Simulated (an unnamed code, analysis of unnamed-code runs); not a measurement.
## The substitutional impurity Ni_C in C (Fd-3m) at charge −1

One charge state (−1) of a substitutional impurity in C (Fd-3m), run in a cell of 64 host atoms with 1 C taken out and 1 Ni put in.

Calculated with the unnamed code; plane-wave PAW DFT, HSE06; relaxation and single points of a defect supercell at fixed charge in a uniform background.

In doubt: a hybrid run on one k-point, which bears on gaps, levels and energies.

**1. Starting point**

The cell holds 64 atoms: 63 C and 1 Ni. Cell: a = 7.143 Å, b = 7.143 Å, c = 7.143 Å, α = 90.0°, β = 90.0°, γ = 90.0°. It derives from C (space group Fd-3m). Nearest the centre at fractional (0.500, 0.500, 0.500): Ni57 at 0.00 Å, C61 at 1.55 Å, C16 at 1.55 Å, C23 at 1.55 Å, C38 at 1.55 Å, C42 at 2.53 Å, C28 at 2.53 Å, C27 at 2.53 Å. The cell carries charge −1.

Coordinates:

```xyz
64
Lattice="7.1431 0.0000 0.0000 0.0000 7.1431 0.0000 0.0000 0.0000 7.1431" Properties=species:S:1:pos:R:3 pbc="T T T"
C     0.0000    0.0000    0.0000
C     0.0000    1.7858    1.7858
C     1.7858    0.0000    1.7858
C     1.7858    1.7858    0.0000
C     0.8929    0.8929    0.8929
C     0.8929    2.6787    2.6787
C     2.6787    0.8929    2.6787
C     2.6787    2.6787    0.8929
C     0.0000    0.0000    3.5716
C     0.0000    1.7858    5.3573
C     1.7858    0.0000    5.3573
C     1.7858    1.7858    3.5716
C     0.8929    0.8929    4.4645
C     0.8929    2.6787    6.2502
C     2.6787    0.8929    6.2502
C     2.6787    2.6787    4.4645
C     0.0000    3.5716    0.0000
C     0.0000    5.3573    1.7858
C     1.7858    3.5716    1.7858
C     1.7858    5.3573    0.0000
C     0.8929    4.4645    0.8929
C     0.8929    6.2502    2.6787
C     2.6787    4.4645    2.6787
C     2.6787    6.2502    0.8929
C     0.0000    3.5716    3.5716
C     0.0000    5.3573    5.3573
C     1.7858    3.5716    5.3573
C     1.7858    5.3573    3.5716
C     0.8929    4.4645    4.4645
C     0.8929    6.2502    6.2502
C     2.6787    4.4645    6.2502
C     2.6787    6.2502    4.4645
C     3.5716    0.0000    0.0000
C     3.5716    1.7858    1.7858
C     5.3573    0.0000    1.7858
C     5.3573    1.7858    0.0000
C     4.4645    0.8929    0.8929
C     4.4645    2.6787    2.6787
C     6.2502    0.8929    2.6787
C     6.2502    2.6787    0.8929
C     3.5716    0.0000    3.5716
C     3.5716    1.7858    5.3573
C     5.3573    0.0000    5.3573
C     5.3573    1.7858    3.5716
C     4.4645    0.8929    4.4645
C     4.4645    2.6787    6.2502
C     6.2502    0.8929    6.2502
C     6.2502    2.6787    4.4645
C     3.5716    3.5716    0.0000
C     3.5716    5.3573    1.7858
C     5.3573    3.5716    1.7858
C     5.3573    5.3573    0.0000
C     4.4645    4.4645    0.8929
C     4.4645    6.2502    2.6787
C     6.2502    4.4645    2.6787
C     6.2502    6.2502    0.8929
Ni    3.5716    3.5716    3.5716
C     3.5716    5.3573    5.3573
C     5.3573    3.5716    5.3573
C     5.3573    5.3573    3.5716
C     4.4645    4.4645    4.4645
C     4.4645    6.2502    6.2502
C     6.2502    4.4645    6.2502
C     6.2502    6.2502    4.4645
```

Known beforehand: the electronic dielectric constant, 5.85, and the static one, 5.85, from a response run on this crystal (DFPT, PBE) at that run's own cell.

The cell's shortest repeat is 7.1 Å.

The run is spin-polarised, with the moment locked to 3 μB.

**2. Geometry, HSE06**

Random displacements of about 0.05 Å break the site symmetry at the start, so that the relaxation can reach a distorted minimum if there is one. Forces are taken at the zone centre alone. The cell holds 1 electron more than the neutral one, with a uniform background that keeps it neutral on the whole. The moment is locked at 3 μB to get this spin state; other moments, where tried, are runs of their own.

qm1_M3.relax_smeared/input.yaml

```yaml
crystal:
  lattice:
    - [3.57156236, 0.0, 0.0]
    - [0.0, 3.57156236, 0.0]
    - [0.0, 0.0, 3.57156236]
  atoms:
    - { symbol: C, position: [0.0, 0.0, 0.0] }
    - { symbol: C, position: [0.0, 0.5, 0.5] }
    - { symbol: C, position: [0.5, 0.0, 0.5] }
    - { symbol: C, position: [0.5, 0.5, 0.0] }
    - { symbol: C, position: [0.25, 0.25, 0.25] }
    - { symbol: C, position: [0.25, 0.75, 0.75] }
    - { symbol: C, position: [0.75, 0.25, 0.75] }
    - { symbol: C, position: [0.75, 0.75, 0.25] }
  supercell: [2, 2, 2]
  defects: [{ substitution: { at: 56, symbol: Ni } }]
total_charge: -1
basis:
  ecutwfc: 420
  xc_grid: 2
hamiltonian:
  xc: hse06
kpoints:
  mp_grid: { grid: [1, 1, 1] }
magnetization:
  spin_polarized: true
  initial_magnetization: 3
  spin_locking: { lock_magnetization: hard }
scf:
  occupations: { method: fermi_dirac, width: 0.01 }
  max_iter: 80
output:
  forces: true
  charged_corrections: { epsilon: 5.85, static_epsilon: 5.85 }
relax:
  f_tol: 0.01
  max_steps: 80
  random_displacement: { amplitude: 0.05, seed: 581 }
checkpoint:
  write: "../qm1_M3.relax_smeared.run"
  compress: false
  write_wavefunctions: true
  write_every: 100000
```

Started as:

```
$ dft run input.yaml --threads 4 --pin off --max-ram 11304MiB --backend cpu --events-out ev --progress --plain --runs-dir out
```

Numbers of over 12 decimals in the logs are rounded to 6 here.

The program printed:

```text
[... repeated set-up lines and file paths are left out, and long positions are rounded to six places ...]
exact exchange: scf.exx.singularity resolves to wigner_seitz, which cuts the screened interaction at the faces of the exchange supercell's Wigner-Seitz cell, so that each pair interacts once, at the shortest of its separations (the periodic images that this [...]
Engine: dft, aarch64-unknown-linux-gnu
Pseudopotentials: kind: paw
Pseudopotential: C, paw, valence charge 4, recommended cutoff 420 eV (normal), C.paw
Pseudopotential: Ni, paw, valence charge 18, recommended cutoff 420 eV (normal), Ni.paw
Functional definition: HSE06
  parameter a = 0.25
  parameter omega = 0.11/bohr
  exchange = pbe_x - a*pbe_x_sr(omega) + a*exact_x_sr(omega)
  correlation = pbe_c
Crystal: 64 atoms, lattice volume = 364.472 Å³
Basis set: ecut = 420 eV, 7123 PW (Γ), exchange–correlation on 96×96×96 points (8 copies of the dense FFT grid, shifted against one another)
Bands: 201, of which v1, the nominal top of the filled ones, is band 136 counted from 1 (135 counted from 0)
Symmetry: 1 space group operations
k-points: 1
Non-local potential: C, projectors of the file, l = 0: 2, l = 1: 2, l = 2: 1
Non-local potential: Ni, projectors of the file, l = 0: 3, l = 1: 2, l = 2: 3, l = 3: 1
PAW form: soft (Blöchl's): semilocal exchange-correlation on the pseudo side does not see the compensation charge
PAW frozen core: C, regenerated for the run's functional, and the local potential with it (the file was generated under x = pbe(κ = 0.804, μ = 0.219515), c = pbe(β = 0.066725))
PAW frozen core: Ni, regenerated for the run's functional, and the local potential with it (the file was generated under x = pbe(κ = 0.804, μ = 0.219515), c = pbe(β = 0.066725))
PAW one-centre angular grid: C, 110 points (default); XC on 64 Gauss nodes
PAW one-centre angular grid: Ni, 590 points (default); XC on 96 Gauss nodes
Initial density: superposition of atomic densities (chi_scale 0.1, normalization cell, long waves kept (reshape's long-wave potential 0.33 eV rms))
Starting moments: Σ|m| = 3 μB on 64 of 64 sites
Initial wavefunctions: pseudopotential atomic-orbital guess
Functional: x = pbe(κ = 0.804, μ = 0.219515), c = pbe(β = 0.066725), warm-up for x = pbe(κ = 0.804, μ = 0.219515) + 0.25 (exact − pbe) at short range (hse, ω = 0.207870 Å⁻¹), c = pbe(β = 0.066725); [...]
iter 1 solved again at ethr=4.50e-2 eV; its pass at ethr=1.00e-1 eV (dr2=1.22e2 eV) is discarded
SCF iter   1: F=—  HF=-21630.005090 eV  |F-HF|=—  |Δ(HF+E_count)|=         —  Δρ=9.15e-2 (↑9.15e-2 ↓8.03e-2)  dr2=1.22e2  dr2_m=2.32e-1  M=3.000 μB ∫|m|=3.001 μB  β_m=0.30  ethr=4.50e-2  ⟨swp⟩=2.0  Hψ=2256  notcnv=0
preconditioner: auto → none  [insulator: Δε(μ)=1.590 eV  Ē_g=17.039 eV  σ=0.010 eV  W_gap=1.00  n_scr=92 (ndim 8)  ℏωp=31.5 eV  f_vac=0.000  D(μ)=0.00/eV (n_scr^D=0)]
SCF iter   2: F=—  HF=-21631.709665 eV  |F-HF|=—  |Δ(HF+E_count)|=    1.70e0  Δρ=1.63e-1 (↑1.51e-1 ↓1.63e-1)  dr2=4.17e2  dr2_m=2.25e-1  M=3.000 μB ∫|m|=3.001 μB  β_m=0.18  ethr=4.50e-2  ⟨swp⟩=6.0  Hψ=1098  notcnv=0  recentre
spin=Collinear: Kerker preconditioning applied to the charge; magnetization (m = ρ↑ − ρ↓) channel mixes plain (no charge-response kernel on spin).
SCF iter   3: F=—  HF=-21614.886763 eV  |F-HF|=—  |Δ(HF+E_count)|=    1.68e1  Δρ=6.76e-2 (↑6.76e-2 ↓5.45e-2)  dr2=4.45e1  dr2_m=7.79e-1  M=3.000 μB ∫|m|=3.004 μB  β_m=0.12  ethr=4.50e-2  ⟨swp⟩=5.0  Hψ=1066  notcnv=0
SCF iter   4: F=—  HF=-21608.279307 eV  |F-HF|=—  |Δ(HF+E_count)|=    6.61e0  Δρ=4.20e-2 (↑4.20e-2 ↓4.09e-2)  dr2=1.60e1  dr2_m=6.88e-1  M=3.000 μB ∫|m|=3.007 μB  β_m=0.20  ethr=1.64e-2  ⟨swp⟩=4.5  Hψ=824  notcnv=0
SCF iter   5: F=—  HF=-21605.670110 eV  |F-HF|=—  |Δ(HF+E_count)|=    2.61e0  Δρ=2.88e-2 (↑2.61e-2 ↓2.88e-2)  dr2=1.35e1  dr2_m=2.15e-2  M=3.000 μB ∫|m|=3.032 μB  β_m=0.33  ethr=5.91e-3  ⟨swp⟩=6.0  Hψ=1056  notcnv=0
SCF iter   6: F=—  HF=-21604.537198 eV  |F-HF|=—  |Δ(HF+E_count)|=    1.13e0  Δρ=2.04e-2 (↑2.04e-2 ↓1.27e-2)  dr2=6.93e0  dr2_m=9.06e-2  M=3.000 μB ∫|m|=3.085 μB  β_m=0.37  ethr=4.99e-3  ⟨swp⟩=2.0  Hψ=804  notcnv=0
SCF iter   7: F=—  HF=-21603.947071 eV  |F-HF|=—  |Δ(HF+E_count)|=   5.90e-1  Δρ=1.06e-2 (↑1.06e-2 ↓5.31e-3)  dr2=1.53e0  dr2_m=4.09e-2  M=3.000 μB ∫|m|=3.090 μB  β_m=0.38  ethr=2.56e-3  ⟨swp⟩=5.0  Hψ=863  notcnv=0
iter 8 solved again at ethr=1.71e-5 eV; its pass at ethr=5.65e-4 eV (dr2=4.64e-2 eV) is discarded
SCF iter   8: F=—  HF=-21603.797913 eV  |F-HF|=—  |Δ(HF+E_count)|=   1.49e-1  Δρ=2.95e-3 (↑2.95e-3 ↓2.18e-3)  dr2=4.76e-2  dr2_m=1.28e-2  M=3.000 μB ∫|m|=3.076 μB  β_m=0.60  ethr=1.71e-5  ⟨swp⟩=3.0  Hψ=1900  notcnv=0
SCF iter   9: F=—  HF=-21603.803072 eV  |F-HF|=—  |Δ(HF+E_count)|=   5.16e-3  Δρ=1.20e-3 (↑1.20e-3 ↓1.18e-3)  dr2=2.43e-2  dr2_m=3.22e-4  M=3.000 μB ∫|m|=3.066 μB  β_m=0.66  ethr=1.71e-5  ⟨swp⟩=6.0  Hψ=1176  notcnv=0
SCF iter  10: F=—  HF=-21603.800282 eV  |F-HF|=—  |Δ(HF+E_count)|=   2.79e-3  Δρ=5.72e-4 (↑5.72e-4 ↓3.04e-4)  dr2=2.61e-3  dr2_m=3.18e-4  M=3.000 μB ∫|m|=3.068 μB  β_m=0.78  ethr=8.96e-6  ⟨swp⟩=4.5  Hψ=823  notcnv=0
SCF iter  11: F=—  HF=-21603.800033 eV  |F-HF|=—  |Δ(HF+E_count)|=   2.49e-4  Δρ=2.52e-4 (↑2.52e-4 ↓1.80e-4)  dr2=3.22e-4  dr2_m=1.35e-4  M=3.000 μB ∫|m|=3.069 μB  β_m=0.89  ethr=9.63e-7  ⟨swp⟩=7.5  Hψ=754  notcnv=0
SCF iter  12: F=—  HF=-21603.800053 eV  |F-HF|=—  |Δ(HF+E_count)|=   1.96e-5  Δρ=1.89e-4 (↑1.89e-4 ↓1.26e-4)  dr2=3.29e-4  dr2_m=5.51e-6  M=3.000 μB ∫|m|=3.069 μB  β_m=0.74  ethr=1.19e-7  ⟨swp⟩=3.5  Hψ=768  notcnv=0
SCF iter  13: F=—  HF=-21603.800019 eV  |F-HF|=—  |Δ(HF+E_count)|=   3.36e-5  Δρ=6.11e-5 (↑2.03e-5 ↓6.11e-5)  dr2=1.39e-5  dr2_m=2.12e-6  M=3.000 μB ∫|m|=3.069 μB  β_m=0.64  ethr=1.19e-7  ⟨swp⟩=4.0  Hψ=754  notcnv=0
SCF iter  14: F=—  HF=-21603.800017 eV  |F-HF|=—  |Δ(HF+E_count)|=   2.28e-6  Δρ=2.41e-5 (↑2.41e-5 ↓1.71e-5)  dr2=3.92e-6  dr2_m=7.70e-8  M=3.000 μB ∫|m|=3.069 μB  β_m=0.80  ethr=5.14e-9  ⟨swp⟩=4.0  Hψ=772  notcnv=0
SCF iter  15: F=—  HF=-21603.800017 eV  |F-HF|=—  |Δ(HF+E_count)|=   1.75e-7  Δρ=4.26e-6 (↑4.26e-6 ↓2.69e-6)  dr2=1.55e-7  dr2_m=6.36e-9  M=3.000 μB ∫|m|=3.069 μB  β_m=0.81  ethr=1.45e-9  ⟨swp⟩=3.5  Hψ=690  notcnv=0
SCF iter  16: F=-21603.800017 eV  HF=-21603.800017 eV  |F-HF|=2.65e-8  |Δ(HF+E_count)|=   3.09e-9  Δρ=1.30e-6 (↑9.16e-7 ↓1.30e-6)  dr2=3.34e-8  dr2_m=5.42e-10  M=3.000 μB ∫|m|=3.069 μB  ethr=5.72e-11  ⟨swp⟩=4.0  Hψ=741  notcnv=0
SCF 1 converged in 16 iterations: F = -21603.800017 eV  dr2 = 3.34e-8
  greatest PAW one-centre occupation: 1.003 electrons in one spin orbital (limit 2), on the Ni atom at site 56 (counted from 0), in its partial waves of l = 1
[...]
SCF iter   4: F=—  HF=-21615.557872 eV  |F-HF|=—  |Δ(HF+E_count)|=   1.93e-7  Δρ=4.75e-5 (↑2.55e-5 ↓4.75e-5)  dr2=1.26e-5  dr2_m=1.14e-6  M=3.000 μB ∫|m|=3.256 μB  β_m=0.44  ethr=6.08e-9  ⟨swp⟩=4.0  Hψ=867  notcnv=0
SCF iter   5: F=—  HF=-21615.557870 eV  |F-HF|=—  |Δ(HF+E_count)|=   1.95e-6  Δρ=2.04e-5 (↑2.04e-5 ↓2.02e-5)  dr2=3.48e-6  dr2_m=2.51e-7  M=3.000 μB ∫|m|=3.256 μB  β_m=0.43  ethr=4.46e-9  ⟨swp⟩=4.0  Hψ=732  notcnv=0
SCF iter   6: F=—  HF=-21615.557869 eV  |F-HF|=—  |Δ(HF+E_count)|=   3.57e-7  Δρ=8.21e-6 (↑8.21e-6 ↓7.08e-6)  dr2=3.76e-7  dr2_m=6.29e-8  M=3.000 μB ∫|m|=3.256 μB  β_m=0.44  ethr=1.23e-9  ⟨swp⟩=3.5  Hψ=687  notcnv=0
iter 7 solved again at ethr=1.17e-11 eV; its pass at ethr=1.33e-10 eV (dr2=3.18e-8 eV) is discarded
SCF iter   7: F=-21615.557869 eV  HF=-21615.557869 eV  |F-HF|=9.78e-9  |Δ(HF+E_count)|=   1.79e-8  Δρ=3.03e-6 (↑3.03e-6 ↓2.98e-6)  dr2=3.41e-8  dr2_m=1.59e-8  M=3.000 μB ∫|m|=3.256 μB  ethr=1.17e-11  ⟨swp⟩=2.5  Hψ=1376  notcnv=0
SCF 13 converged in 7 iterations: F = -21615.557869 eV  dr2 = 3.41e-8
  Residual-converged pass: ⟨swp⟩=2.0  Hψ=477  notcnv=0  max |occ|·‖R‖ = 5.8e-6 eV (tolerance 6.7e-6 eV)  dr2=3.43e-8  dr2_m=1.59e-8  dr2_onsite=5.70e-9  max |Δocc| = 0.0e0
hybrid outer 1: dexx = +4.913e-4 eV, tail = 5.34e-7 eV
SCF iter   1: F=—  HF=-21615.557867 eV  |F-HF|=—  |Δ(HF+E_count)|=         —  Δρ=3.31e-6 (↑2.75e-6 ↓3.31e-6)  dr2=5.15e-8  dr2_m=1.26e-8  M=3.000 μB ∫|m|=3.256 μB  β_m=0.30  ethr=9.85e-10  ⟨swp⟩=8.0  Hψ=1293  notcnv=0
SCF iter   2: F=—  HF=-21615.557867 eV  |F-HF|=—  |Δ(HF+E_count)|=  7.93e-10  Δρ=2.47e-6 (↑1.63e-6 ↓2.47e-6)  dr2=1.59e-8  dr2_m=7.52e-9  M=3.000 μB ∫|m|=3.256 μB  β_m=0.42  ethr=1.87e-11  ⟨swp⟩=4.0  Hψ=714  notcnv=0
SCF iter   3: F=—  HF=-21615.557867 eV  |F-HF|=—  |Δ(HF+E_count)|=   6.06e-9  Δρ=1.40e-6 (↑1.36e-6 ↓1.40e-6)  dr2=1.40e-8  dr2_m=2.14e-9  M=3.000 μB ∫|m|=3.256 μB  β_m=0.38  ethr=9.00e-12 (applied; sched 5.71e-12)  ⟨swp⟩=4.0  Hψ=818  notcnv=0
SCF iter   4: F=-21615.557867 eV  HF=-21615.557867 eV  |F-HF|=4.73e-11  |Δ(HF+E_count)|=  7.82e-10  Δρ=6.83e-7 (↑6.62e-7 ↓6.83e-7)  dr2=1.19e-9  dr2_m=1.04e-9  M=3.000 μB ∫|m|=3.256 μB  ethr=7.44e-12 (applied; sched 4.93e-12)  ⟨swp⟩=3.5  Hψ=692  notcnv=0
SCF 14 converged in 4 iterations: F = -21615.557867 eV  dr2 = 1.19e-9
  Residual-converged pass: ⟨swp⟩=2.5  Hψ=663  notcnv=0  max |occ|·‖R‖ = 1.3e-6 eV (tolerance 1.3e-6 eV)  dr2=1.27e-9  dr2_m=1.04e-9  dr2_onsite=3.66e-10  max |Δocc| = 0.0e0
hybrid outer 2: dexx = +9.661e-9 eV, tail = 5.39e-9 eV, Δε = 1.53e-4 eV (about 2.03e-5 eV left of the loop's levels), ΔF = 2.74e-3 eV/Å (tail 1.49e-3)
this state was not tested for a lower state beside it, because the functional holds exact exchange (a hybrid, or Hartree-Fock), whose exchange loop this test does not read (fock_operator); [...]
relax step   6: F+E_penalty+E_count = -21615.55786669 eV  Δ(F+E_penalty+E_count) = -4.700e-4 eV  max|allowed force component| = 1.144e-3 eV/Å  Δτ_max = 0.0013 Å  (11 SCF iters, accepted)
hybrid SCF converged: 2 outer / 11 inner (+0 warm-up), last move |dexx| = 9.66e-9 eV, tail = 5.39e-9 eV
Magnetization: 3.0000 μB (137.0000 up, 134.0000 down)
Absolute magnetization: 3.2608 μB (∫|ρ↑−ρ↓|, with the PAW one-centre terms)
Spin contamination: 0.0153 ħ² per cell (⟨S²⟩ above its minimum at these occupations)
Per-site moments (μB) at R_I (Å): [(0.00113847, 0.639976), (-0.00221091, 0.635793), (-0.00221093, 0.635794), [... 61 left out ...]
Free energy (F): -21615.557867 eV
Harris-Foulkes:  -21615.557867 eV  (|F-HF|=5.09e-11)
Internal energy: -21615.557867 eV  (E = F + TS)
E sigma→0 (E₀):  -21615.557867 eV
Fermi energy:    16.184688 (↑ 16.690765, ↓ 15.052778) eV
--- Per-component energies (eV) ---
  E_band       = 399.057053
  E_kinetic    = 6154.985030
  E_local      = -8942.816655  (includes V_loc(G=0)·N_el)
  E_nonlocal   = 2292.146304
  E_hartree    = 3109.331608
  E_xc         = -2570.131279
  E_vxc        = -3162.260283  (∫ρ·V_xc dr)
  E_exx        = -677.757617  (= α·E_x^exact, valence–valence)
  E_paw        = -7810.104868  (= ΣΔE_a)
  E_vpaw       = -806.145126  (= ΣTr[D̂ρ^β])
  E_aug_tail   = 0.001016  (compensation charges beyond the density's cutoff)
  E_ewald      = -13169.910388
  E_core_change = -1.301019  (= ΣΔE_core)
  E_smearing   = -0.000000  (= −TS)
  E_closure    = 0.000001  (closes the sum)
  E_deformation_potential = -21.965254  (in the stress; not in F)
  Σ components = -21615.557867   (vs F -21615.557867, Δ=3.64e-12)
--- Forces (eV/Å), atoms counted from 1 ---
  atom   1  C     -0.00008506    -0.00001230    -0.00009525
  atom   2  C     -0.00063407    -0.00035643    -0.00013057
  [... 9 atoms left out ...]
  atom  12  C     -0.00060498    -0.00030727     0.00103326
  [... 3 atoms left out ...]
  atom  16  C     -0.00014304     0.00012443    -0.00002606
  [... 2 atoms left out ...]
  atom  19  C     -0.00022666     0.00085924    -0.00028302
  [... 3 atoms left out ...]
  atom  23  C      0.00083913    -0.00095765     0.00057579
  [... 4 atoms left out ...]
  atom  28  C     -0.00092546     0.00073101    -0.00092169
  [... 9 atoms left out ...]
  atom  38  C     -0.00114531     0.00020743     0.00048360
  [... 3 atoms left out ...]
  atom  42  C     -0.00104734    -0.00030277     0.00033238
  [... 1 atom left out ...]
  atom  44  C      0.00049517    -0.00043386    -0.00087040
  [... 12 atoms left out ...]
  atom  57  Ni     0.00087349    -0.00030312     0.00057379
  [... 3 atoms left out ...]
  atom  61  C     -0.00018566     0.00011902    -0.00015978
  [... 3 atoms left out ...]
  max |Σ_I F_I| component: 2.35e-4 eV/Å
--- Charged-cell corrections in eV (Makov–Payne, q = -1.000 e, ε = 5.850) ---
  F (periodic)     = -21615.557867  (uncorrected; the corrections below are reported, never added to it)
  E_corr1          = +0.488858  (monopole, q²α_M/2εL)
  F Makov-Payne    = -21615.069009  (F + E_corr1; no measured alignment; for a localised charge, not one spread in a band: unchecked)
  no potential alignment in this run, which stands beside a crystal: run the host's input off dft write-host-input, and read the two finished runs by dft place-levels (neither reads a slab, a wire or a sheet, whose cell leaves a vacuum)
--- Band table (eV) ---
  k-point 0 ↑: bands = ["-96.0181", "-54.9080", "-54.9079", "-54.9078", [... 174 left out ...] "24.4928", "24.4928", "24.4929", "24.5375"]
  k-point 0 ↓: bands = ["-94.1027", "-52.8596", "-52.8595", "-52.8595", [... 174 left out ...] "24.5587", "24.5819", "24.5820", "24.5821"]
  guard bands above this table: 19 of the run's 201 bands. The solve was not asked for them (output.publish_guard_bands: true or output.eigenvalues: true publishes all)
--- Relaxed structure (6 steps of the walk, 6 accepted, 0 SCFs on fresh bases) ---
  F+E_penalty+E_count = -21615.55786669 eV   max|allowed force component| = 1.144e-3 eV/Å
  atoms:
    - { symbol: C, position: [-0.000475, -0.000171, 0.000510] }
    - { symbol: C, position: [0.000359, 0.249814, 0.250493] }
    [... 9 atoms left out ...]
    - { symbol: C, position: [0.246355, 0.246657, 0.503129] }
    [... 3 atoms left out ...]
    - { symbol: C, position: [0.356086, 0.356389, 0.643948] }
    [... 2 atoms left out ...]
    - { symbol: C, position: [0.246353, 0.502450, 0.247337] }
    [... 3 atoms left out ...]
    - { symbol: C, position: [0.356079, 0.643274, 0.357064] }
    [... 4 atoms left out ...]
    - { symbol: C, position: [0.246355, 0.752998, 0.497889] }
    [... 9 atoms left out ...]
    - { symbol: C, position: [0.642967, 0.356386, 0.357066] }
    [... 3 atoms left out ...]
    - { symbol: C, position: [0.496905, 0.246659, 0.753679] }
    [... 1 atom left out ...]
    - { symbol: C, position: [0.752694, 0.246659, 0.497889] }
    [... 12 atoms left out ...]
    - { symbol: Ni, position: [0.499517, 0.499829, 0.500498] }
    [... 3 atoms left out ...]
    - { symbol: C, position: [0.642962, 0.643263, 0.643945] }
    [... 3 atoms left out ...]
```

Wall time 4.6 min (4 threads of Arm Neoverse V1, shared host); peak memory 1.1 GiB.

The steps of the relaxation:

```
step  energy less that of the first step (eV)  largest force component (eV/Å)
   1                                   0.0000                          9.8880
   2                                  -6.8796                          4.6489
   3                                  -8.9377                          0.4374
   4                                  -8.9590                          0.0357
   5                                  -8.9590                          0.0357
   6                                  -8.9594                          0.0011
```

The atoms that moved most (Å, from the sites as typed, ahead of the random displacement, the mean shift of all atoms taken out):

```
atom      dx      dy      dz  length
 C23  -0.132   0.132  -0.132   0.228
 C38   0.132  -0.132  -0.132   0.228
 C16  -0.132  -0.132   0.132   0.228
 C61   0.132   0.132   0.132   0.228
 C34   0.019  -0.023  -0.023   0.037
 C59   0.023   0.019   0.023   0.037
 C27  -0.023  -0.019   0.023   0.037
 C19  -0.023   0.019  -0.023   0.037
```

The largest force component ends at 0.0011 eV/Å, within the tolerance of 0.01 eV/Å. The energy fell by 8.96 eV, counted from the randomly displaced start.

Neighbours of Ni57 at the end:

```
atom  distance (Å)
 C23         1.775
 C16         1.775
 C38         1.775
 C61         1.775
 C19         2.557
 C50         2.558
 C28         2.558
 C12         2.558
 C51         2.558
 C34         2.558
 C27         2.558
 C44         2.558
 C60         2.558
 C58         2.558
 C42         2.558
 C59         2.558
```

(Part 1 of 2 ends here.)

[Logs are printed without paths, hosts, clocks, repeated set-up lines and the standing remarks that a program may print on its own settings, such as how far it seeks lower states.]

[Hosts, paths, dates, database ids (printed as entryN), source tags and the programs' standing remarks are cut or masked in the printed files.]

[A defect's name tells the site on which it was built; relaxed atoms can leave that site.]

[For some hosts the program warned that the k-mesh of the response run may be too coarse for force constants and the static dielectric constant; such warnings are not shown here.]
